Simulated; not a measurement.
## Where Sr_i (8-fold void) puts its levels in the gap of SrO (Fm-3m)

Wanted: the transition levels of a self-interstitial in SrO (Fm-3m), from a cell of 54 host atoms with 1 Sr put in.

Method: place-levels on r2SCAN runs: charge-transition levels and formation energies with image-charge correction and potential alignment at the atomic sites; PAW set soft_1.

This is a report of a sequence of runs, with most program output left out.

## (1) Starting point

The cell holds 55 atoms: 28 Sr and 27 O. Cell: a = 10.947 Å, b = 10.947 Å, c = 10.947 Å, α = 60.0°, β = 60.0°, γ = 60.0°. It derives from SrO (space group Fm-3m). Nearest the centre at fractional (0.250, 0.250, 0.917): Sr55 at 0.00 Å, O26 at 2.23 Å, Sr1 at 2.23 Å, Sr11 at 2.23 Å, O20 at 2.23 Å, Sr23 at 2.23 Å, O8 at 2.23 Å, O30 at 2.23 Å.

As a file:

```xyz
55
Lattice="0.0000 7.7404 7.7404 7.7404 0.0000 7.7404 7.7404 7.7404 0.0000" Properties=species:S:1:pos:R:3 pbc="T T T"
Sr    2.5801    2.5801    2.5801
O     0.0000    0.0000    0.0000
Sr    5.1603    5.1603    2.5801
O     2.5801    2.5801    0.0000
Sr    7.7404    7.7404    2.5801
O     5.1603    5.1603    0.0000
Sr    5.1603    2.5801    5.1603
O     2.5801    0.0000    2.5801
Sr    7.7404    5.1603    5.1603
O     5.1603    2.5801    2.5801
Sr   10.3205    7.7404    5.1603
O     7.7404    5.1603    2.5801
Sr    7.7404    2.5801    7.7404
O     5.1603    0.0000    5.1603
Sr   10.3205    5.1603    7.7404
O     7.7404    2.5801    5.1603
Sr   12.9007    7.7404    7.7404
O    10.3205    5.1603    5.1603
Sr    2.5801    5.1603    5.1603
O     0.0000    2.5801    2.5801
Sr    5.1603    7.7404    5.1603
O     2.5801    5.1603    2.5801
Sr    7.7404   10.3205    5.1603
O     5.1603    7.7404    2.5801
Sr    5.1603    5.1603    7.7404
O     2.5801    2.5801    5.1603
Sr    7.7404    7.7404    7.7404
O     5.1603    5.1603    5.1603
Sr   10.3205   10.3205    7.7404
O     7.7404    7.7404    5.1603
Sr    7.7404    5.1603   10.3205
O     5.1603    2.5801    7.7404
Sr   10.3205    7.7404   10.3205
O     7.7404    5.1603    7.7404
Sr   12.9007   10.3205   10.3205
O    10.3205    7.7404    7.7404
Sr    2.5801    7.7404    7.7404
O     0.0000    5.1603    5.1603
Sr    5.1603   10.3205    7.7404
O     2.5801    7.7404    5.1603
Sr    7.7404   12.9007    7.7404
O     5.1603   10.3205    5.1603
Sr    5.1603    7.7404   10.3205
O     2.5801    5.1603    7.7404
Sr    7.7404   10.3205   10.3205
O     5.1603    7.7404    7.7404
Sr   10.3205   12.9007   10.3205
O     7.7404   10.3205    7.7404
Sr    7.7404    7.7404   12.9007
O     5.1603    5.1603   10.3205
Sr   10.3205   10.3205   12.9007
O     7.7404    7.7404   10.3205
Sr   12.9007   12.9007   12.9007
O    10.3205   10.3205   10.3205
Sr    9.0305    9.0305    3.8702
```

Known beforehand: the electronic dielectric constant, 3.86, and the static one, 21.43, computed on the host (DFPT, PBEsol, on the r2SCAN cell), and a cell off the functional's own equilibrium shifts the ionic part.

The cell's shortest repeat is 10.9 Å.

## (2) The runs of each charge state

A transition level is the Fermi level at which two charge states cost the same, so each charge needs its own total energy, at its own relaxed structure.

Each atom starts 0.05 Å or so off its site in a random direction: a symmetric start keeps its symmetry, and would miss off-centre moves and Jahn–Teller distortions. Forces are taken at one point at (¼, ¼, ¼). The cell holds 1 electron more than the neutral one, with a uniform background that keeps it neutral on the whole. The electron count is odd, so at least one spin is unpaired; this run locks the moment at 1 μB.

The sampling was tested on the host first: at the k-points planned (1x1x1 shifted 0.25 0.25 0.25) its energy lies 0.003 eV an atom from the dense-mesh value, under the bound of 0.02 eV set for this test; that bounds the host's error, not the defect's.

One of the inputs; charge, spin and start change from state to state.

Contents of qm1_M1.relax/input.yaml:

```yaml
crystal:
  lattice:
    - [0.0, 2.58013597, 2.58013597]
    - [2.58013597, 0.0, 2.58013597]
    - [2.58013597, 2.58013597, 0.0]
  atoms:
    - { symbol: Sr, position: [0.5, 0.5, 0.5] }
    - { symbol: O, position: [0.0, 0.0, 0.0] }
  supercell: [3, 3, 3]
  defects: [{ interstitial: { symbol: Sr, position: [0.25, 0.25, 0.916667] } }]
total_charge: -1
basis:
  ecutwfc: 500
  xc_grid: 2
hamiltonian:
  xc: r2scan
  pseudopotentials: { kind: paw, paw: { folder: soft_1 } }
kpoints:
  mp_grid: { grid: [1, 1, 1], shift: [0.25, 0.25, 0.25] }
magnetization:
  spin_polarized: true
  initial_magnetization: 1
  spin_locking: { lock_magnetization: hard }
scf:
  occupations: { method: fixed }
  max_iter: 80
output:
  forces: true
  charged_corrections: { epsilon: 3.86, static_epsilon: 21.43 }
relax:
  f_tol: 0.02
  max_steps: 80
  random_displacement: { amplitude: 0.05, seed: 9650 }
checkpoint:
  write: "../qm1_M1.relax.run"
  compress: false
  write_wavefunctions: true
  write_every: 100000
```

Started as:

```sh
$ dft run input.yaml --threads 8 --pin off --max-ram 15073MiB --backend cpu --events-out ev --progress --plain --runs-dir out
```

The relaxed structure is kept and the sampling changed to a 2×2×2 shifted mesh.

The run of this state that the levels use, under r2SCAN:

Contents of qm1_M1.point/input.yaml:

```yaml
crystal:
  checkpoint: "../qm1_M1.relax.run"
  host: checkpoint
total_charge: -1
basis:
  ecutwfc: 500
  xc_grid: 2
hamiltonian:
  xc: r2scan
  pseudopotentials: { kind: paw, paw: { folder: soft_1 } }
kpoints:
  mp_grid: { grid: [2, 2, 2], shift: [0.5, 0.5, 0.5] }
magnetization:
  spin_polarized: true
  initial_magnetization: 1
  spin_locking: { lock_magnetization: hard }
scf:
  occupations: { method: fermi_dirac, width: 0.01 }
  max_iter: 80
output:
  forces: true
  eigenvalues: true
  charged_corrections:
    epsilon: 3.86
    static_epsilon: 21.43
    defect_position: [0.25, 0.25, 0.916667]
  eigenstates: { localisation: true }
  populations: true
  efg: {}
checkpoint:
  read: "../qm1_M1.relax.run"
  write: "../qm1_M1.point.run"
  compress: false
  write_wavefunctions: false
  write_every: 100000
```

Relaxations under r2SCAN at one point at (¼, ¼, ¼); times on 8 threads of Arm Neoverse N1, shared host:

```tsv
charge	moment (μB)	occupations	outcome	steps	largest displacement against the far atoms (Å)	time
−1	1	fixed	converged	9	0.45	9.3 min
0	0	fixed	converged	9	0.47	4.6 min
+1	1	fixed	converged	10	0.47	9.1 min
+2	0	fixed	converged	7	0.48	3.5 min
0	2	fixed	converged	7	0.46	7.7 min
```

Single points under r2SCAN at a 2×2×2 shifted mesh; times on 8 threads of Arm Neoverse N1, shared host:

```tsv
charge	moment (μB)	occupations	outcome	time
−1	1	fermi-dirac	converged	6 min
0	0	fermi-dirac	converged	2.5 min
+1	1	fermi-dirac	converged	5.2 min
+2	0	fermi-dirac	converged	2.4 min
0	2	fermi-dirac	converged	7.1 min
```

Distances (Å) from Sr55 to the nearest atoms after relaxation with r2SCAN:

```tsv
charge	moment (μB)	1.	2.	3.	4.	5.	6.
−1	1	O 2.33	O 2.33	O 2.34	O 2.35	Sr 2.66	Sr 2.67
0	0	O 2.32	O 2.32	O 2.33	O 2.33	Sr 2.67	Sr 2.68
0	2	O 2.31	O 2.31	O 2.31	O 2.32	Sr 2.68	Sr 2.69
+1	1	O 2.29	O 2.29	O 2.29	O 2.30	Sr 2.70	Sr 2.70
+2	0	O 2.27	O 2.27	O 2.27	O 2.27	Sr 2.71	Sr 2.72
```

## (3) place-levels, r2SCAN

A charged cell interacts with its images and the background, and its potential has another zero than the host's. place-levels removes the first by a point-charge model, screened by the static dielectric constant since the ions have relaxed around the charge, and the second by comparing potentials at atoms far from the defect.

The host is a run of the defect-free crystal in the same cutoffs, grids and k-points, so that basis and sampling errors cancel in part in the differences. Its band edges come from a run of the primitive cell that searches the zone for them. Chemical potentials are energies per atom of Sr (fcc), run with the same functional and cutoff.

Contents of levels.point.yaml:

```yaml
host:
  run: host.point.run
  levels_from: { run: edges.point.run }
states: [qm1_M1.point.run, q0.point.run, qp1_M1.point.run, qp2.point.run, q0_M2.point.run]
geometry_from:
  qm1_M1.point.run: qm1_M1.relax.run
  q0.point.run: q0.relax.run
  qp1_M1.point.run: qp1_M1.relax.run
  qp2.point.run: qp2.relax.run
  q0_M2.point.run: q0_M2.relax.run
chemical_potentials:
  Sr:
    energy: -3555.131429
    dataset: "<sha256 of the dataset>"
epsilon: 3.86
static_epsilon: 21.43
vertical:
  - { from: qm1_M1.point.run, to: qm1_M1.point_neutral.run }
  - { from: qp1_M1.point.run, to: qp1_M1.point_neutral.run }
  - { from: qp2.point.run, to: qp2.point_neutral.run }
```

Started as:

```sh
$ dft place-levels levels.point.yaml -- --threads 8 --pin off --max-ram 15073MiB
```

Elapsed: 1.1 s, on 8 threads of Arm Neoverse N1, shared host.

Under r2SCAN the gap is 3.80 eV, (+2/+1) 3.66, (+1/0) 3.82 (outside the gap), (0/−1) 3.80 (outside the gap) (with band filling) eV.

Levels between the charges placed, in eV above the valence top:

```tsv
	gap (eV)	(+2/+1)	(+1/0)	(0/−1)
r2SCAN	3.80	3.66	3.82	3.80
```

Corrections by state:

```tsv
charge	moment (μB)	image terms and alignment (eV)	band filling (eV)	ε used	over the lowest of its charge, as the program ranks them, band filling apart (eV)
+2	0.0	1.323	-	21.43	0.000
+1	1.0	0.594	-	21.43	0.000
0	0.0	0.000	-	-	0.000
−1	1.0	-0.418	-0.349	21.43	0.000
0	2.0	0.000	-	-	0.231
```

The charged structures listed were also run neutral, and place-levels reads from each pair, by the potential or the spins, how wide the charge is by which they differ; that can be the carrier of either run.

```tsv
charge	rms radius (Å)	spread where it is widest against the cell (Å)	wide from (Å)	reading
+2	5.5	3.17	1.55	wide
+1	5.3	3.05	1.55	wide
−1	4.3	2.51	1.55	wide
```

The neutral runs of these pairs need not share the spin of the lowest neutral state, and very wide values only mean spread over the cell.

From the program's caveats on the states, each cut to its opening words:

- charge +2, +1 (1 μB): how wide its charge is, is not read beside other atoms or cores, and a band state would take no correction
- charge +2: its alignment with the host at atomic sites is doubtful: the mean over the far sites moves by -0.0975 eV from their farther parts to their nearer, more than [...]
- charge +2: its displacements don't fall off away from the defect: farther atoms stand 0.011 Å off the host's places
- charge +1 (1 μB): its alignment with the host at atomic sites is doubtful: the mean over the far sites moves by -0.1158 eV from their farther parts to their nearer, more than [...]
- charge +1 (1 μB), −1 (1 μB): its displacements don't fall off away from the defect: farther atoms stand 0.014 Å off the host's places
- charge +1 (1 μB): its moments are held at its close (magnetization.spin_locking), by a field of 0.014 eV a Bohr magneton, and its energy and levels are of the state that this [...]
- charge +1 (1 μB), −1 (1 μB), 0 (2 μB): flagged: stability check not made
- charge 0: its alignment with the host at atomic sites is doubtful: the mean over the far sites moves by -0.1274 eV from their farther parts to their nearer, more than [...]
- charge 0: its displacements don't fall off away from the defect: farther atoms stand 0.022 Å off the host's places
- charge −1 (1 μB): it parts from the run at its places by a charge that spreads by about 2.5 Å along one vector (1.5 Å or more is wide), by its potential at epsilon 3.86, taken [...]
- charge −1 (1 μB): a band-filling correction moves a carrier to the host's band edge, which changes its energy by -0.349 eV
- charge −1 (1 μB): its alignment with the host at atomic sites is doubtful: the mean over the far sites moves by -0.1239 eV from their farther parts to their nearer, more than [...]
- charge −1 (1 μB): the host's ions (past the first shell or, of a walk that freed a part, those that it held) aren't shown at rest: they stand up to 0.073 Å off their sites, 1.38 [...]
- charge −1 (1 μB): its moments are held at its close (magnetization.spin_locking), by a field of 0.119 eV a Bohr magneton, and its energy and levels are of the state that this [...]

The host's formation energy from the elements is -2.976 eV per atom; it sets how far the chemical potentials can move.

Limit set by the element alone; other compounds of these elements are not counted. Chemical potentials from the elements' reference states: O 0.00 eV, Sr -5.95 eV. Formation energy by charge state (O-rich; gap 3.80 eV):

```tsv
charge	at valence top (eV)	at conduction bottom (eV)	correction included (eV)
+2	6.00	13.60	1.32
+1	9.66	13.46	0.59
0	13.48	13.48	0.00
−1	17.28	13.48	-0.77
```

| Fermi level (eV) | lowest formation energy (eV) |
| --- | --- |
| 0.00 | 6.00 |
| 0.35 | 6.69 |
| 0.69 | 7.38 |
| 1.04 | 8.07 |
| 1.38 | 8.76 |
| 1.73 | 9.45 |
| 2.07 | 10.14 |
| 2.42 | 10.84 |
| 2.76 | 11.53 |
| 3.11 | 12.22 |
| 3.45 | 12.91 |
| 3.80 | 13.46 |

Limit set by the element alone; other compounds of these elements are not counted. Chemical potentials from the elements' reference states: Sr 0.00 eV, O -5.95 eV. Formation energy by charge state (Sr-rich; gap 3.80 eV):

```tsv
charge	at valence top (eV)	at conduction bottom (eV)	correction included (eV)
+2	0.05	7.64	1.32
+1	3.71	7.51	0.59
0	7.53	7.53	0.00
−1	11.33	7.53	-0.77
```

```json
{"Fermi level (eV)": "0.00", "lowest formation energy (eV)": "0.05"}
{"Fermi level (eV)": "0.35", "lowest formation energy (eV)": "0.74"}
{"Fermi level (eV)": "0.69", "lowest formation energy (eV)": "1.43"}
{"Fermi level (eV)": "1.04", "lowest formation energy (eV)": "2.12"}
{"Fermi level (eV)": "1.38", "lowest formation energy (eV)": "2.81"}
{"Fermi level (eV)": "1.73", "lowest formation energy (eV)": "3.50"}
{"Fermi level (eV)": "2.07", "lowest formation energy (eV)": "4.19"}
{"Fermi level (eV)": "2.42", "lowest formation energy (eV)": "4.88"}
{"Fermi level (eV)": "2.76", "lowest formation energy (eV)": "5.57"}
{"Fermi level (eV)": "3.11", "lowest formation energy (eV)": "6.26"}
{"Fermi level (eV)": "3.45", "lowest formation energy (eV)": "6.95"}
{"Fermi level (eV)": "3.80", "lowest formation energy (eV)": "7.51"}
```

## (4) Effect of the sampling

The relaxations' own energies give the levels at their sampling, for comparison.

Contents of levels.relax_mesh.yaml:

```yaml
host:
  run: host.relax.run
  levels_from: { run: edges.relax.run }
states: [qm1_M1.relax.run, q0.relax.run, qp1_M1.relax.run, qp2.relax.run, q0_M2.relax.run]
chemical_potentials:
  Sr:
    energy: -3555.131429
    dataset: "<sha256 of the dataset>"
```

Started as:

```sh
$ dft place-levels levels.relax_mesh.yaml -- --threads 8 --pin off --max-ram 15073MiB
```

Elapsed: 0.32 s, on 8 threads.

Levels between neighbouring charges, in eV above the valence top:

```tsv
	gap (eV)	(+2/+1)	(+1/0)	(0/−1)
one point at (¼, ¼, ¼)	3.80	3.71	3.84	3.89
a 2×2×2 shifted mesh	3.80	3.66	3.82	3.80
```

Going from one point at (¼, ¼, ¼) to a 2×2×2 shifted mesh moves the levels that carry no band-filling term by up to 0.05 eV and formation energies against the elements by up to 0.11 eV; band-filling terms, which differ between samplings, are in these energies.

## (5) Levels against the band edges, PBEsol

PBEsol on the same structure is run to see how far the result rests on the functional, though not on the errors that semilocal functionals share; the sampling changes too, to one point at (¼, ¼, ¼), so differences hold both changes.

Contents of qm1_M1.pbesol/input.yaml:

```yaml
crystal:
  checkpoint: "../qm1_M1.relax.run"
  host: checkpoint
total_charge: -1
basis:
  ecutwfc: 420
  xc_grid: 2
hamiltonian:
  xc: pbesol
  pseudopotentials: { kind: paw, paw: { folder: soft_1 }, xc_functional: pbe }
kpoints:
  mp_grid: { grid: [1, 1, 1], shift: [0.25, 0.25, 0.25] }
magnetization:
  spin_polarized: true
  initial_magnetization: 1
  spin_locking: { lock_magnetization: hard }
scf:
  occupations: { method: fermi_dirac, width: 0.01 }
  max_iter: 80
output:
  forces: true
  eigenvalues: true
  charged_corrections:
    epsilon: 3.86
    static_epsilon: 21.43
    defect_position: [0.25, 0.25, 0.916667]
checkpoint:
  write: "../qm1_M1.pbesol.run"
  compress: false
  write_wavefunctions: false
  write_every: 100000
```

Elapsed: 60 s, on 8 threads; peak memory 2.8 GiB; 6.9 min of CPU time.

Contents of levels.pbesol.yaml:

```yaml
host:
  run: host.pbesol.run
states: [qm1_M1.pbesol.run, q0.pbesol.run, qp1_M1.pbesol.run, qp2.pbesol.run, q0_M2.pbesol.run]
geometry_from:
  qm1_M1.pbesol.run: qm1_M1.relax.run
  q0.pbesol.run: q0.relax.run
  qp1_M1.pbesol.run: qp1_M1.relax.run
  qp2.pbesol.run: qp2.relax.run
  q0_M2.pbesol.run: q0_M2.relax.run
chemical_potentials:
  Sr:
    energy: -3492.234176
    dataset: "<sha256 of the dataset>"
```

Started as:

```sh
$ dft place-levels levels.pbesol.yaml -- --threads 8 --pin off --max-ram 15073MiB
```

Wall time 0.45 s (8 threads).

Under PBEsol the gap is 3.20 eV, (+2/+1) 3.14, (+1/0) 3.27 (outside the gap), (0/−1) 3.32 (outside the gap) (with band filling) eV.

## (6) What a wrong or other choice does

In this try the input is made faulty on purpose, to show what that does.

Another version of the file is tried.

levels.try0.yaml is levels.point.yaml with these lines changed:

```diff
-states: [qm1_M1.point.run, q0.point.run, qp1_M1.point.run, qp2.point.run, q0_M2.point.run]
+states: [qm1_M1.relax.run, q0.point.run, qp1_M1.point.run, qp2.point.run, q0_M2.point.run]
-  qm1_M1.point.run: qm1_M1.relax.run
```

Started as:

```sh
$ dft place-levels levels.try0.yaml -- --threads 8 --pin off --max-ram 15073MiB
```

The job ended after 0.8 s (8 threads of Arm Neoverse N1, shared host).

The change: a state from another k-mesh.

The command refused this file.

## (7) Side by side

Levels between neighbouring charges, in eV above each run's own valence top:

```tsv
	gap (eV)	(+2/+1)	(+1/0)	(0/−1)	CPU time a state at this stage (restarts are quicker than cold starts)
r2SCAN, 2×2×2 shifted mesh	3.80	3.66	3.82	3.80	31 min
PBEsol on r2SCAN structures, (¼, ¼, ¼)	3.20	3.14	3.27	3.32	4.8 min
```

## (8) Results

| Property | Result |
| --- | --- |
| gap of the host | 3.80 eV (r2SCAN) |
| level (plus 2/plus 1) | 3.66 eV above the valence top |
| level (plus 1/0) | 3.82 eV above the valence top, past the conduction bottom, not a change between lowest states |
| level (0/minus 1) | 3.80 eV above the valence top, past the conduction bottom, not a change between lowest states (4.15 eV above the valence top without the band-filling term) |
| lowest of the charges placed, just above the valence top (0.02 eV) | +2 |
| lowest of the charges placed, just below the conduction bottom (0.02 eV) | +1 |
| lowest formation energy at mid-gap of the charges run, O-rich | 9.80 eV |
| lowest formation energy at mid-gap of the charges run, Sr-rich | 3.85 eV |
| standing of these levels | doubtful, see below |

Of the charges placed (−1, 0, +1 and +2), the lowest changes at 3.66 eV (+2/+1) above the valence top, in a gap of 3.80 eV. A neutral run at a charged structure lies 0.07 eV below the neutral state placed. Unless it holds a band carrier, charge 0 isn't at its lowest here, and with that energy the steps would read (+1/0) 3.74 eV and (0/−1) 3.88 eV, which can change which charges are lowest. (+2/+1) lies nearer to a band edge than the share of the finite-size correction in it (0.73 eV), and that correction holds for a localised charge alone. (+2/+1) and (+1/0) lie 0.14 and 0.02 eV from a band edge, less than the doubt on such levels. Charges above +2 were not placed, so these runs say nothing of levels that involve them. States placed: +2 at 0 μB; +1 at 1 μB; 0 at 0 μB and 2 μB; −1 at 1 μB. Other spin states or structures, where not listed, weren't placed. The program finds carriers beyond a band edge of the host and adds a band-filling term at charge −1 (-0.35 eV); steps to such a charge show no bound level, and a defect level inside a band would be read the same way. Going from one point at (¼, ¼, ¼) to a 2×2×2 shifted mesh moves the levels that carry no band-filling term by up to 0.05 eV and formation energies against the elements by up to 0.11 eV; band-filling terms, which differ between samplings, are in these energies. The program doubts the alignment of potentials for at least one state, a sign that the cell is small. Keep in mind: r2SCAN makes the gap too small and tends to spread out bound carriers; where a gas molecule sets a chemical potential or the host's formation energy, its binding is uncorrected; force components of up to 0.21 eV/Å remain in a run at the final settings.

[Logs are printed without paths, hosts, clocks, repeated set-up lines and the standing remarks that a program may print on its own settings, such as how far it seeks lower states.]

[Hosts, paths, dates, database ids (printed as entryN), source tags and the programs' standing remarks are cut or masked in the printed files.]

[Where a table of states has a column of steps, it counts the stored structures, which are thinned; the runs took as many ionic steps or more.]

[A defect's name tells the site on which it was built; relaxed atoms can leave that site.]

[For some hosts the program warned that the k-mesh of the response run may be too coarse for force constants and the static dielectric constant; such warnings are not shown here.]
